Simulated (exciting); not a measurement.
The O K edge of atom 5 in Mg3ZnO4, space group Pm-3m, with 1 Zn at 2.14 Å, 3 Mg at 2.14 Å, 1 Zn at 2.14 Å and 1 Mg at 2.14 Å (octahedral, site symmetry 4/mmm), was computed at 2 levels: exchange and screened direct term (singlet BSE) and independent particles. Common settings: exciting, all-electron LAPW+lo, LDA, 4×4×4 shifted k points, 28 conduction bands, |G+q| up to 3 bohr⁻¹, full RPA screening with nempty = 55, Lorentzian half width 0.45 eV.

Energy from the Kohn–Sham onset, core level to the lowest empty state found on the meshes used; all runs on one relative scale:

```
E (eV)  run 1  run 2
  -3.0   0.01   0.03
  -2.5   0.01   0.03
  -2.0   0.01   0.04
  -1.5   0.02   0.05
  -1.0   0.02   0.07
  -0.5   0.02   0.12
   0.0   0.03   0.22
   0.5   0.04   0.40
   1.0   0.06   0.64
   1.5   0.08   0.70
   2.0   0.13   0.72
   2.5   0.17   0.75
   3.0   0.25   0.90
   3.5   0.31   1.22
   4.0   0.32   0.96
   4.5   0.41   0.82
   5.0   0.50   0.89
   5.5   0.48   0.96
   6.0   0.48   0.86
   6.5   0.62   0.83
   7.0   0.79   0.66
   7.5   0.83   0.47
   8.0   0.94   0.32
   8.5   1.28   0.21
   9.0   1.41   0.16
   9.5   0.80   0.14
  10.0   0.45   0.13
  10.5   0.29   0.14
  11.0   0.22   0.19
  11.5   0.21   0.29
  12.0   0.25   0.37
  12.5   0.37   0.32
  13.0   0.47   0.25
  13.5   0.50   0.21
  14.0   0.45   0.17
  14.5   0.42   0.15
  15.0   0.39   0.13
  15.5   0.31   0.13
  16.0   0.25   0.12
  16.5   0.22   0.13
  17.0   0.21   0.13
```

Q: Which run is which, and why?

Run 1: independent particles; highest local maximum in the window at 8.8 eV. Run 2: exchange and screened direct term (singlet BSE); highest local maximum in the window at 3.4 eV. The attractive direct term pulls weight down: the curves pass 0.18 at 2.6 and -0.1 eV in the order of the runs. Fine structure above the first lines is partly noise of the 64-point mesh.

What the underlying runs cost (exciting, LDA, LAPW, Mg3ZnO4, 8 atoms), on shared hosts:

| run | k-mesh | empty bands | hardware | wall time |
| --- | --- | --- | --- | --- |
| SCF | 3×3×3 | – | 4 MPI ranks of Intel Xeon at 2.70GHz | 50 s |
| core-level BSE, from stored matrix elements | 4×4×4 | 28 | 4 MPI ranks of Intel Xeon at 2.70GHz | 20 min |
| independent-particle core spectrum, from stored matrix elements | 4×4×4 | 28 | 4 threads of Intel Xeon at 2.70GHz | 3 s |

Each time is that of one step. Some steps read the files of earlier runs, which need not all be listed here.

[Banner, clock and machine lines of the logs are left out without a mark of their own.]

[Logs are printed without paths, hosts, clocks, repeated set-up lines and the standing remarks that a program may print on its own settings, such as how far it seeks lower states.]

[Hosts, paths, dates, database ids (printed as entryN), source tags and the programs' standing remarks are cut or masked in the printed files.]
